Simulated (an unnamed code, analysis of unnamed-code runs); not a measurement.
# A hop of K in K2TiF6 (P-3m1), charge −1

How high is the barrier when K changes place in K2TiF6 (P-3m1)? The case: V_K hop (4.3 Å), charge −1, in a cell of 54 host atoms with 1 K taken out.

Main program and level: unnamed code; plane-wave PAW DFT, PBEsol; nudged elastic band between two relaxed defect structures at fixed charge in a uniform background.

### Step 1. The starting structure

The cell holds 53 atoms: 11 K, 6 Ti and 36 F. Cell: a = 9.892 Å, b = 9.892 Å, c = 9.271 Å, α = 90.0°, β = 90.0°, γ = 120.0°. It derives from K2TiF6 (space group P-3m1). Nearest the centre at fractional (0.500, 0.500, 0.501): F52 at 1.99 Å, F49 at 1.99 Å, F11 at 2.00 Å, F15 at 2.00 Å, K2 at 2.16 Å, Ti34 at 2.86 Å, Ti35 at 2.86 Å, F46 at 3.41 Å. The cell carries charge −1.

The cell's shortest repeat is 9.3 Å.

### Step 2. Relaxation of the start point, charge −1

The ends come first: from an unrelaxed start the top is counted from too high an energy, and the barrier comes out too low. Small random displacements break the symmetry of the ideal sites, so that the defect can distort if it gains by it. The charge of −1 is set by the electron count, and a uniform background keeps the cell neutral.

qm1.start/input.yaml reads:

```yaml
crystal:
  lattice:
    - [8.56710139, 4.94621829, 0.0]
    - [-8.56710139, 4.94621829, 0.0]
    - [0.0, 0.0, 9.27079575]
  atoms:
    - { symbol: K, position: [0.0, 0.66666667, 0.34990606] }
    - { symbol: K, position: [0.33333333, 0.33333333, 0.34990606] }
    - { symbol: K, position: [0.66666667, 0.0, 0.34990606] }
    - { symbol: K, position: [0.0, 0.33333333, 0.15009394] }
    - { symbol: K, position: [0.33333333, 0.0, 0.15009394] }
    - { symbol: K, position: [0.66666667, 0.66666667, 0.15009394] }
    - { symbol: Ti, position: [0.0, 0.0, 0.0] }
    - { symbol: Ti, position: [0.33333333, 0.66666667, 0.0] }
    - { symbol: Ti, position: [0.66666667, 0.33333333, 0.0] }
    - { symbol: F, position: [0.15707123, 0.0, 0.38727706] }
    - { symbol: F, position: [0.49040457, 0.66666667, 0.38727706] }
    - { symbol: F, position: [0.8237379, 0.33333333, 0.38727706] }
    - { symbol: F, position: [0.0, 0.15707123, 0.38727706] }
    - { symbol: F, position: [0.33333333, 0.8237379, 0.38727706] }
    - { symbol: F, position: [0.66666667, 0.49040457, 0.38727706] }
    - { symbol: F, position: [0.1762621, 0.50959543, 0.38727706] }
    - { symbol: F, position: [0.50959543, 0.1762621, 0.38727706] }
    - { symbol: F, position: [0.84292877, 0.84292877, 0.38727706] }
    - { symbol: F, position: [0.15707123, 0.15707123, 0.11272294] }
    - { symbol: F, position: [0.49040457, 0.8237379, 0.11272294] }
    - { symbol: F, position: [0.8237379, 0.49040457, 0.11272294] }
    - { symbol: F, position: [0.1762621, 0.66666667, 0.11272294] }
    - { symbol: F, position: [0.50959543, 0.33333333, 0.11272294] }
    - { symbol: F, position: [0.84292877, 0.0, 0.11272294] }
    - { symbol: F, position: [0.0, 0.84292877, 0.11272294] }
    - { symbol: F, position: [0.33333333, 0.50959543, 0.11272294] }
    - { symbol: F, position: [0.66666667, 0.1762621, 0.11272294] }
    - { symbol: K, position: [0.0, 0.66666667, 0.84990606] }
    - { symbol: K, position: [0.33333333, 0.33333333, 0.84990606] }
    - { symbol: K, position: [0.66666667, 0.0, 0.84990606] }
    - { symbol: K, position: [0.0, 0.33333333, 0.65009394] }
    - { symbol: K, position: [0.33333333, 0.0, 0.65009394] }
    - { symbol: Ti, position: [0.0, 0.0, 0.5] }
    - { symbol: Ti, position: [0.33333333, 0.66666667, 0.5] }
    - { symbol: Ti, position: [0.66666667, 0.33333333, 0.5] }
    - { symbol: F, position: [0.15707123, 0.0, 0.88727706] }
    - { symbol: F, position: [0.49040457, 0.66666667, 0.88727706] }
    - { symbol: F, position: [0.8237379, 0.33333333, 0.88727706] }
    - { symbol: F, position: [0.0, 0.15707123, 0.88727706] }
    - { symbol: F, position: [0.33333333, 0.8237379, 0.88727706] }
    - { symbol: F, position: [0.66666667, 0.49040457, 0.88727706] }
    - { symbol: F, position: [0.1762621, 0.50959543, 0.88727706] }
    - { symbol: F, position: [0.50959543, 0.1762621, 0.88727706] }
    - { symbol: F, position: [0.84292877, 0.84292877, 0.88727706] }
    - { symbol: F, position: [0.15707123, 0.15707123, 0.61272294] }
    - { symbol: F, position: [0.49040457, 0.8237379, 0.61272294] }
    - { symbol: F, position: [0.8237379, 0.49040457, 0.61272294] }
    - { symbol: F, position: [0.1762621, 0.66666667, 0.61272294] }
    - { symbol: F, position: [0.50959543, 0.33333333, 0.61272294] }
    - { symbol: F, position: [0.84292877, 0.0, 0.61272294] }
    - { symbol: F, position: [0.0, 0.84292877, 0.61272294] }
    - { symbol: F, position: [0.33333333, 0.50959543, 0.61272294] }
    - { symbol: F, position: [0.66666667, 0.1762621, 0.61272294] }
total_charge: -1
basis:
  ecutwfc: 420
  xc_grid: 2
hamiltonian:
  xc: pbesol
kpoints:
  mp_grid: { grid: [1, 1, 1], shift: [0.25, 0.25, 0.25] }
scf:
  occupations: { method: fixed }
  max_iter: 120
output:
  forces: true
relax:
  f_tol: 0.02
  max_steps: 70
  random_displacement: { amplitude: 0.03, seed: 2142 }
```

Started as:

```
dft run input.yaml --threads 4 --pin off --max-ram 14131MiB --backend cpu --events-out ev --progress --plain --runs-dir out
```

Numbers of over 12 decimals in the logs are rounded to 6 here.

Output:

```text
[... repeated set-up lines and file paths are left out, and long positions are rounded to six places ...]
The last accepted step is kept in <dir> (removed where the run ends without a failure and the disk answers)
Engine: dft, aarch64-unknown-linux-gnu
Pseudopotentials: kind: paw
Pseudopotential: K, paw, valence charge 9, recommended cutoff 420 eV (normal), K.paw
Pseudopotential: Ti, paw, valence charge 12, recommended cutoff 420 eV (normal), Ti.paw
Pseudopotential: F, paw, valence charge 7, recommended cutoff 420 eV (normal), F.paw
Functional definition: PBEsol
  exchange = pbesol_x
  correlation = pbesol_c
Crystal: 53 atoms, lattice volume = 785.695 Å³
Basis set: ecut = 420 eV, 15427 PW (Γ), exchange–correlation on 144×144×128 points (8 copies of the dense FFT grid, shifted against one another)
Bands: 265, of which v1, the nominal top of the filled ones, is band 212 counted from 1 (211 counted from 0)
Symmetry: 1 space group operations
k-points: 1
Non-local potential: K, projectors of the file, l = 0: 3, l = 1: 2, l = 2: 2
Non-local potential: Ti, projectors of the file, l = 0: 3, l = 1: 2, l = 2: 3, l = 3: 1
Non-local potential: F, projectors of the file, l = 0: 2, l = 1: 2, l = 2: 1
PAW form: soft (Blöchl's): semilocal exchange-correlation on the pseudo side does not see the compensation charge
PAW frozen core: K, regenerated for the run's functional, and the local potential with it (the file was generated under x = pbe(κ = 0.804, μ = 0.219515), c = pbe(β = 0.066725))
PAW frozen core: Ti, regenerated for the run's functional, and the local potential with it (the file was generated under x = pbe(κ = 0.804, μ = 0.219515), c = pbe(β = 0.066725))
PAW frozen core: F, regenerated for the run's functional, and the local potential with it (the file was generated under x = pbe(κ = 0.804, μ = 0.219515), c = pbe(β = 0.066725))
PAW one-centre angular grid: K, 110 points (default); XC on 64 Gauss nodes
PAW one-centre angular grid: Ti, 590 points (default); XC on 64 Gauss nodes
PAW one-centre angular grid: F, 110 points (default); XC on 64 Gauss nodes
Initial density: superposition of atomic densities (neutral atoms scaled as one to the charged cell's electrons: chi_scale 0, normalization atom), corrected by the library's trained network
Initial wavefunctions: pseudopotential atomic-orbital guess
Functional: x = pbesol(κ = 0.804, μ = 0.123457), c = pbesol(β = 0.046)
SCF iter   1: F=—  HF=-60403.352939 eV  |F-HF|=—  |Δ(HF+E_count)|=         —  Δρ=1.76e-2  dr2=1.48e0  ethr=1.77e-3  ⟨swp⟩=4.0  Hψ=866  notcnv=0  defer=38
preconditioner: auto → Resta (q_TF=auto, 2.462 Å⁻¹)  ε∞=3.7  [insulator: Δε(μ)=4.422 eV  Ē_g=15.641 eV  n_scr=198 (ndim 8)  ℏωp=25.7 eV  f_vac=0.104  ε∞_Penn≈3.7]
SCF iter   2: F=—  HF=-60402.965191 eV  |F-HF|=—  |Δ(HF+E_count)|=   3.88e-1  Δρ=5.48e-3  dr2=2.43e-1  ethr=3.50e-4  ⟨swp⟩=2.0  Hψ=470  notcnv=0  defer=38
SCF iter   3: F=—  HF=-60402.919897 eV  |F-HF|=—  |Δ(HF+E_count)|=   4.53e-2  Δρ=1.81e-3  dr2=2.46e-2  ethr=5.73e-5  ⟨swp⟩=3.0  Hψ=447  notcnv=0  defer=51
SCF iter   4: F=—  HF=-60402.917676 eV  |F-HF|=—  |Δ(HF+E_count)|=   2.22e-3  Δρ=6.88e-4  dr2=3.84e-3  ethr=5.80e-6  ⟨swp⟩=2.0  Hψ=329  notcnv=0  defer=51
SCF iter   5: F=—  HF=-60402.918349 eV  |F-HF|=—  |Δ(HF+E_count)|=   6.73e-4  Δρ=3.57e-4  dr2=8.15e-4  ethr=9.05e-7  ⟨swp⟩=2.0  Hψ=420  notcnv=0  defer=51
SCF iter   6: F=—  HF=-60402.918269 eV  |F-HF|=—  |Δ(HF+E_count)|=   8.01e-5  Δρ=9.44e-5  dr2=7.21e-5  ethr=1.92e-7  ⟨swp⟩=2.0  Hψ=394  notcnv=0  defer=51
SCF iter   7: F=—  HF=-60402.918294 eV  |F-HF|=—  |Δ(HF+E_count)|=   2.47e-5  Δρ=3.93e-5  dr2=1.44e-5  ethr=2.36e-9  ⟨swp⟩=4.0  Hψ=796  notcnv=0
SCF iter   8: F=-60402.918291 eV  HF=-60402.918296 eV  |F-HF|=4.53e-6  |Δ(HF+E_count)|=   1.84e-6  Δρ=2.68e-5  dr2=5.97e-6  ethr=2.36e-9  ⟨swp⟩=4.0  Hψ=778  notcnv=0
SCF 1 converged in 8 iterations: F = -60402.918291 eV  dr2 = 5.97e-6
  greatest PAW one-centre occupation: 0.999 electrons in one spin orbital (limit 2), on the Ti atom at site 7 (counted from 0), in its partial waves of l = 0
relax step   1: F+E_penalty+E_count = -60402.91829126 eV  Δ(F+E_penalty+E_count) = +0.000e0 eV  max|allowed force component| = 2.121e0 eV/Å  Δτ_max = 0.0000 Å  (8 SCF iters, dr2 threshold 1.00e-5 eV, accepted)
[... the SCF cycles and remarks between the steps are left out from here to the last step ...]
relax step   2: F+E_penalty+E_count = -60403.44893555 eV  Δ(F+E_penalty+E_count) = -5.306e-1 eV  max|allowed force component| = 7.969e-1 eV/Å  Δτ_max = 0.1957 Å  (7 SCF iters, dr2 threshold 1.00e-4 eV, accepted)
relax step   3: F+E_penalty+E_count = -60403.54907905 eV  Δ(F+E_penalty+E_count) = -1.001e-1 eV  max|allowed force component| = 5.130e-2 eV/Å  Δτ_max = 0.0922 Å  (7 SCF iters, dr2 threshold 3.97e-5 eV, accepted)
SCF iter   1: F=—  HF=-60403.572814 eV  |F-HF|=—  |Δ(HF+E_count)|=         —  Δρ=3.28e-3  dr2=5.00e-2  ethr=1.93e-4  ⟨swp⟩=4.0  Hψ=451  notcnv=0  defer=44
SCF iter   2: F=—  HF=-60403.559412 eV  |F-HF|=—  |Δ(HF+E_count)|=   1.34e-2  Δρ=1.50e-3  dr2=9.70e-3  ethr=1.18e-5  ⟨swp⟩=2.0  Hψ=426  notcnv=0  defer=51
SCF iter   3: F=—  HF=-60403.557112 eV  |F-HF|=—  |Δ(HF+E_count)|=   2.30e-3  Δρ=4.93e-4  dr2=1.36e-3  ethr=2.29e-6  ⟨swp⟩=2.0  Hψ=373  notcnv=0  defer=49
SCF iter   4: F=—  HF=-60403.556906 eV  |F-HF|=—  |Δ(HF+E_count)|=   2.06e-4  Δρ=1.80e-4  dr2=1.78e-4  ethr=3.20e-7  ⟨swp⟩=2.0  Hψ=402  notcnv=0  defer=35
SCF iter   5: F=—  HF=-60403.556887 eV  |F-HF|=—  |Δ(HF+E_count)|=   1.87e-5  Δρ=5.13e-5  dr2=2.25e-5  ethr=4.20e-8  ⟨swp⟩=2.0  Hψ=325  notcnv=0  defer=35
SCF iter   6: F=—  HF=-60403.556867 eV  |F-HF|=—  |Δ(HF+E_count)|=   2.02e-5  Δρ=4.14e-5  dr2=1.22e-5  ethr=5.31e-9  ⟨swp⟩=2.0  Hψ=441  notcnv=0  defer=35
SCF iter   7: F=—  HF=-60403.556866 eV  |F-HF|=—  |Δ(HF+E_count)|=   6.89e-7  Δρ=8.45e-6  dr2=3.62e-7  ethr=2.89e-9  ⟨swp⟩=2.0  Hψ=427  notcnv=0  defer=35
SCF iter   8: F=—  HF=-60403.556867 eV  |F-HF|=—  |Δ(HF+E_count)|=   3.50e-7  Δρ=4.81e-6  dr2=1.37e-7  ethr=2.36e-11  ⟨swp⟩=4.0  Hψ=781  notcnv=0
SCF iter   9: F=-60403.556867 eV  HF=-60403.556867 eV  |F-HF|=3.78e-9  |Δ(HF+E_count)|=   7.54e-9  Δρ=1.32e-6  dr2=1.28e-8  ethr=2.36e-11  ⟨swp⟩=4.0  Hψ=743  notcnv=0
SCF 4 converged in 9 iterations: F = -60403.556867 eV  dr2 = 1.28e-8
relax step   4: F+E_penalty+E_count = -60403.55686659 eV  Δ(F+E_penalty+E_count) = -7.788e-3 eV  max|allowed force component| = 8.034e-3 eV/Å  Δτ_max = 0.0381 Å  (9 SCF iters, accepted)
SCF converged after 9 iterations
Free energy (F): -60403.556867 eV
Harris-Foulkes:  -60403.556867 eV  (|F-HF|=3.78e-9)
Internal energy: -60403.556867 eV  (E = F + TS)
E sigma→0 (E₀):  -60403.556867 eV
Fermi energy:    1.274391 eV
--- Per-component energies (eV) ---
  E_band       = -4089.430034
  E_kinetic    = 11852.243045
  E_local      = -37464.013280  (includes V_loc(G=0)·N_el)
  E_nonlocal   = 2818.552649
  E_hartree    = 14291.981572
  E_xc         = -4895.330481
  E_vxc        = -6200.645765  (∫ρ·V_xc dr)
  E_paw        = -21463.377146  (= ΣΔE_a)
  E_vpaw       = -3679.603668  (= ΣTr[D̂ρ^β])
  E_aug_tail   = 0.072913  (compensation charges beyond the density's cutoff)
  E_ewald      = -25547.237116
  E_core_change = 3.550978  (= ΣΔE_core)
  E_smearing   = -0.000000  (= −TS)
  E_closure    = 0.000000  (closes the sum)
  E_deformation_potential = -12.705293  (in the stress; not in F)
  Σ components = -60403.556867   (vs F -60403.556867, Δ=0.00e0)
--- Forces (eV/Å), atoms counted from 1 ---
  atom   1  K     -0.00217870    -0.00073744    -0.00371238
  atom   2  K     -0.00097147     0.00294478    -0.00181180
  [... 8 atoms left out ...]
  atom  11  F     -0.00262329    -0.00171283     0.00124523
  [... 3 atoms left out ...]
  atom  15  F      0.00333827    -0.00063478     0.00044834
  atom  16  F      0.00121184    -0.00286930     0.00000254
  [... 17 atoms left out ...]
  atom  34  Ti     0.00628033     0.00520293     0.00314473
  atom  35  Ti    -0.00628361     0.00258601     0.00056251
  [... 10 atoms left out ...]
  atom  46  F      0.00060565    -0.00560366    -0.00010118
  atom  47  F     -0.00038853    -0.00421663    -0.00112949
  [... 1 atom left out ...]
  atom  49  F      0.00249732     0.00453393    -0.00067374
  [... 2 atoms left out ...]
  atom  52  F     -0.00256566     0.00320079     0.00014088
  [... 1 atom left out ...]
  max |Σ_I F_I| component: 3.29e-5 eV/Å
--- Relaxed structure (4 steps of the walk, 4 accepted, 0 SCFs on fresh bases) ---
  F+E_penalty+E_count = -60403.55686659 eV   max|allowed force component| = 8.034e-3 eV/Å
  atoms:
    - { symbol: K, position: [-0.003633, 0.666668, 0.356141] }
    - { symbol: K, position: [0.336726, 0.336493, 0.355795] }
    [... 8 atoms left out ...]
    - { symbol: F, position: [0.482676, 0.666758, 0.380887] }
    [... 3 atoms left out ...]
    - { symbol: F, position: [0.666216, 0.482189, 0.381917] }
    - { symbol: F, position: [0.169461, 0.512013, 0.385073] }
    [... 17 atoms left out ...]
    - { symbol: Ti, position: [0.330526, 0.666647, 0.498430] }
    - { symbol: Ti, position: [0.666673, 0.330402, 0.499538] }
    [... 10 atoms left out ...]
    - { symbol: F, position: [0.483092, 0.828419, 0.607973] }
    - { symbol: F, position: [0.828101, 0.483273, 0.609097] }
    [... 1 atom left out ...]
    - { symbol: F, position: [0.504649, 0.320754, 0.608947] }
    [... 2 atoms left out ...]
    - { symbol: F, position: [0.321347, 0.504915, 0.607954] }
    [... 1 atom left out ...]
```

Run time: 31 s. Hardware: 4 threads of Arm Neoverse V2, shared host; peak memory 1.3 GiB; 1.9 min of CPU time.

Step by step:

| step | energy less that of the first step (eV) | largest force component (eV/Å) |
| --- | --- | --- |
| 1 | 0.0000 | 2.1210 |
| 2 | -0.5306 | 0.7969 |
| 3 | -0.6308 | 0.0513 |
| 4 | -0.6386 | 0.0080 |

The atoms that moved most (Å, from the sites as typed, ahead of the random displacement):

| atom | dx | dy | dz | length |
| --- | --- | --- | --- | --- |
| K28 | -0.184 | -0.106 | -0.141 | 0.255 |
| K30 | 0.181 | -0.105 | -0.143 | 0.253 |
| K29 | 0.000 | 0.205 | -0.144 | 0.251 |
| F49 | 0.065 | -0.086 | -0.036 | 0.114 |
| F46 | -0.103 | -0.013 | -0.045 | 0.113 |
| F52 | -0.063 | -0.082 | -0.045 | 0.113 |
| F50 | -0.040 | 0.098 | -0.031 | 0.110 |
| F51 | 0.040 | 0.096 | -0.031 | 0.109 |

Neighbours of K2 at the end:

| atom | distance (Å) |
| --- | --- |
| F19 | 2.816 |
| F10 | 2.817 |
| F13 | 2.818 |
| F23 | 2.823 |
| F26 | 2.833 |
| F15 | 2.839 |
| F11 | 2.845 |
| F52 | 2.918 |
| F49 | 2.924 |
| F16 | 2.949 |
| F17 | 2.955 |
| F45 | 2.964 |

Numbers from this step:

- free energy: -60403.5569 eV
- r.m.s. move of the farther half of the atoms: 0.08397 Å
- largest move from the ideal geometry of this structure, a common shift of the far atoms taken out: 0.2570 Å

The relaxation gained 0.639 eV and ended with a largest force component of 0.0080 eV/Å.

### Step 3. Relaxation of the end point, charge −1

The end point is relaxed in the same cell and settings, so that the two energies compare. Atoms more than 3.2 Å from the middle of the hop start where the first relaxation left them, the nearer ones on or close to their ideal places, with small random displacements.

qm1.end/input.yaml reads:

```yaml
crystal:
  lattice:
    - [8.56710139, 4.94621829, 0.0]
    - [-8.56710139, 4.94621829, 0.0]
    - [0.0, 0.0, 9.27079575]
  atoms:
    - { symbol: K, position: [-0.00309976, 0.66717318, 0.35446396] }
    - { symbol: K, position: [0.666667, 0.666667, 0.651106] }
[... 8 atom lines left out ...]
    - { symbol: F, position: [0.49040457, 0.66666667, 0.38727706] }
[... 3 atom lines left out ...]
    - { symbol: F, position: [0.66666667, 0.49040457, 0.38727706] }
    - { symbol: F, position: [0.16999418, 0.51251882, 0.38339584] }
    - { symbol: F, position: [0.51289086, 0.16937343, 0.38463843] }
[... 11 atom lines left out ...]
    - { symbol: K, position: [0.35456601, 0.35455649, 0.83277851] }
[... 4 atom lines left out ...]
    - { symbol: Ti, position: [0.33333333, 0.66666667, 0.5] }
    - { symbol: Ti, position: [0.66666667, 0.33333333, 0.5] }
[... 10 atom lines left out ...]
    - { symbol: F, position: [0.48362446, 0.82892425, 0.60629602] }
    - { symbol: F, position: [0.82863431, 0.48377806, 0.60741918] }
[... 1 atom line left out ...]
    - { symbol: F, position: [0.50959543, 0.33333333, 0.61272294] }
[... 2 atom lines left out ...]
    - { symbol: F, position: [0.33333333, 0.50959543, 0.61272294] }
    - { symbol: F, position: [0.66765165, 0.17341812, 0.61225104] }
total_charge: -1
basis:
  ecutwfc: 420
  xc_grid: 2
hamiltonian:
  xc: pbesol
kpoints:
  mp_grid: { grid: [1, 1, 1], shift: [0.25, 0.25, 0.25] }
scf:
  occupations: { method: fixed }
  max_iter: 120
output:
  forces: true
relax:
  f_tol: 0.02
  max_steps: 70
  random_displacement: { amplitude: 0.01, seed: 2142 }
```

Output:

```text
[...]
Crystal: 53 atoms, lattice volume = 785.695 Å³
Basis set: ecut = 420 eV, 15427 PW (Γ), exchange–correlation on 144×144×128 points (8 copies of the dense FFT grid, shifted against one another)
Bands: 265, of which v1, the nominal top of the filled ones, is band 212 counted from 1 (211 counted from 0)
Symmetry: 1 space group operations
k-points: 1
[...]
SCF iter   1: F=—  HF=-60403.148187 eV  |F-HF|=—  |Δ(HF+E_count)|=         —  Δρ=1.77e-2  dr2=1.48e0  ethr=1.77e-3  ⟨swp⟩=4.0  Hψ=870  notcnv=0  defer=35
[...]
SCF iter   8: F=-60402.712295 eV  HF=-60402.712296 eV  |F-HF|=1.71e-6  |Δ(HF+E_count)|=   1.87e-6  Δρ=2.02e-5  dr2=3.64e-6  ethr=2.36e-9  ⟨swp⟩=4.0  Hψ=773  notcnv=0
SCF 1 converged in 8 iterations: F = -60402.712295 eV  dr2 = 3.64e-6
[...]
[... 1 atom left out ...]
  max |Σ_I F_I| component: 7.66e-5 eV/Å
--- Relaxed structure (5 steps of the walk, 5 accepted, 0 SCFs on fresh bases) ---
  F+E_penalty+E_count = -60403.55702700 eV   max|allowed force component| = 6.656e-3 eV/Å
  atoms:
    - { symbol: K, position: [0.000919, 0.667547, 0.348009] }
    - { symbol: K, position: [0.663918, 0.663869, 0.643470] }
    [... 8 atoms left out ...]
    - { symbol: F, position: [0.495820, 0.679525, 0.390306] }
    [... 3 atoms left out ...]
    - { symbol: F, position: [0.679743, 0.495901, 0.390246] }
    [... 13 atoms left out ...]
    - { symbol: K, position: [0.334220, 0.334178, 0.851311] }
    [... 4 atoms left out ...]
    - { symbol: Ti, position: [0.334174, 0.670491, 0.499821] }
    - { symbol: Ti, position: [0.670532, 0.334202, 0.499835] }
    [... 10 atoms left out ...]
    - { symbol: F, position: [0.488992, 0.831727, 0.612937] }
    - { symbol: F, position: [0.831844, 0.488879, 0.613010] }
    [... 1 atom left out ...]
    - { symbol: F, position: [0.518596, 0.334373, 0.617433] }
    [... 2 atoms left out ...]
    - { symbol: F, position: [0.333984, 0.518379, 0.617420] }
    [... 1 atom left out ...]
[key lines of the parts left out:]
SCF converged after 8 iterations
Free energy (F): -60403.557027 eV
Fermi energy:    1.274185 eV
```

Elapsed: 39 s, on 4 threads; peak memory 1.3 GiB; 2.4 min of CPU time.

Relaxation path:

| step | energy less that of the first step (eV) | largest force component (eV/Å) |
| --- | --- | --- |
| 1 | 0.0000 | 2.5735 |
| 2 | -0.7326 | 0.6884 |
| 3 | -0.7892 | 0.1375 |
| 4 | -0.8416 | 0.0256 |
| 5 | -0.8447 | 0.0067 |

The atoms that moved most (Å, from the sites as typed, ahead of the random displacement):

| atom | dx | dy | dz | length |
| --- | --- | --- | --- | --- |
| K6 | 0.001 | -0.201 | 0.173 | 0.265 |
| K29 | 0.000 | -0.201 | 0.171 | 0.264 |
| K5 | -0.183 | 0.110 | 0.127 | 0.248 |
| K28 | 0.184 | 0.110 | 0.124 | 0.248 |
| K4 | 0.182 | 0.104 | 0.129 | 0.246 |
| K30 | -0.181 | 0.108 | 0.124 | 0.245 |
| F13 | -0.060 | -0.176 | 0.049 | 0.193 |
| F50 | 0.060 | -0.176 | 0.049 | 0.192 |

Neighbours of K2 at the end:

| atom | distance (Å) |
| --- | --- |
| F51 | 2.821 |
| F50 | 2.821 |
| F37 | 2.821 |
| F44 | 2.822 |
| F41 | 2.824 |
| F49 | 2.840 |
| F52 | 2.843 |
| F11 | 2.925 |
| F15 | 2.925 |
| F46 | 2.950 |
| F47 | 2.952 |
| F18 | 2.958 |

Numbers from this step:

| Property | Result |
| --- | --- |
| free energy | -60403.5570 eV |
| r.m.s. move of the farther half of the atoms | 0.08365 Å |
| largest move from the ideal geometry of this structure, a common shift of the far atoms taken out | 0.2613 Å |

The relaxation gained 0.845 eV and ended with a largest force component of 0.0067 eV/Å. The end lies within 1 meV of the start.

(Continued in part 2 of 4.)

[Logs are printed without paths, hosts, clocks, repeated set-up lines and the standing remarks that a program may print on its own settings, such as how far it seeks lower states.]

[Hosts, paths, dates, database ids (printed as entryN), source tags and the programs' standing remarks are cut or masked in the printed files.]
